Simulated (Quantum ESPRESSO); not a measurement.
# KTaO3: electronic free energy of the static lattice less the lowest against volume, fitted and tested on a withheld row

System: KTaO3, 1 K, 1 Ta and 3 O in the cell, space group Pm-3m. From the study “KTaO3 (Pm-3m): phonons under pressure, with a fit”.

Method: DFT LDA, scalar-relativistic, plane waves, PseudoDojo norm-conserving pseudopotentials (Quantum ESPRESSO 7.5). Settings shared by all rows: cutoff 92 Ry, 8×8×8 k-mesh, fixed occupations, SCF threshold 1.00e-12 Ry. The fit misses the runs of T1u(1) by up to 2.7 cm⁻¹, so those coefficients are rough.

Each row is one run; the cell is scaled evenly and the fractional positions agree within 0.0002.

Results; the value marked ? is withheld (times on 8 MPI ranks of Arm Neoverse V2, shared host):

```
volume (Å³/atom)  electronic free energy of the static lattice less the lowest (meV/atom)  time
          11.318                                                                    52.52  17 s
          11.472                                                                        ?  17 s
          11.637                                                                    20.90  18 s
          11.815                                                                     9.82  17 s
          12.008                                                                     2.61  18 s
          12.219                                                                     0.00  16 s
          12.453                                                                     2.95  18 s
```

Choose a law, fit it, and give the withheld electronic free energy of the static lattice less the lowest (volume = 11.472 Å³/atom).

**Law.** Energy against volume follows the Birch–Murnaghan form, which is a polynomial in the Eulerian strain: third order, a cubic in t = (V/11.815)^(−2/3) − 1. In symbols, E = c0 + c1 t + c2 t² + c3 t³, with electronic free energy of the static lattice less the lowest in meV/atom.

**Fit.** Least squares on 6 rows gives c0 = 9.8203, c1 = 885.304, c2 = 20005.7 and c3 = 2810.42.

```
volume (Å³/atom)          t  computed     fit  computed − fit
          11.318   0.029065     52.52  52.520           0.000
          11.637   0.010172     20.90  20.898           0.002
          11.815          0      9.82   9.820           0.000
          12.008  -0.010744      2.61   2.614          -0.004
          12.219  -0.022165      0.00  -0.005           0.005
          12.453  -0.034454      2.95   2.951          -0.001
```

The slope vanishes at t = -0.02223, so the minimum lies at V = 11.815 × (1 + t)^(−3/2) = 12.22 Å³/atom. There B = V d²E/dV² = (4/9)(1 + t)² (d²E/dt²) / V = 221 GPa.

**Prediction.** At volume = 11.472 Å³/atom, t = 0.019835, so the law predicts 35.272 meV/atom. The computed value is 35.29 meV/atom, 0.018 above the prediction. The row lies between fitted rows, so this is an interpolation. The miss is 6.4 times the rms residual of the fit, 0.003.

[Host names and launcher messages were left out of these logs when they were recorded.]

[Logs are printed without paths, hosts, clocks, repeated set-up lines and the standing remarks that a program may print on its own settings, such as how far it seeks lower states.]

[Hosts, paths, dates, database ids (printed as entryN), source tags and the programs' standing remarks are cut or masked in the printed files.]
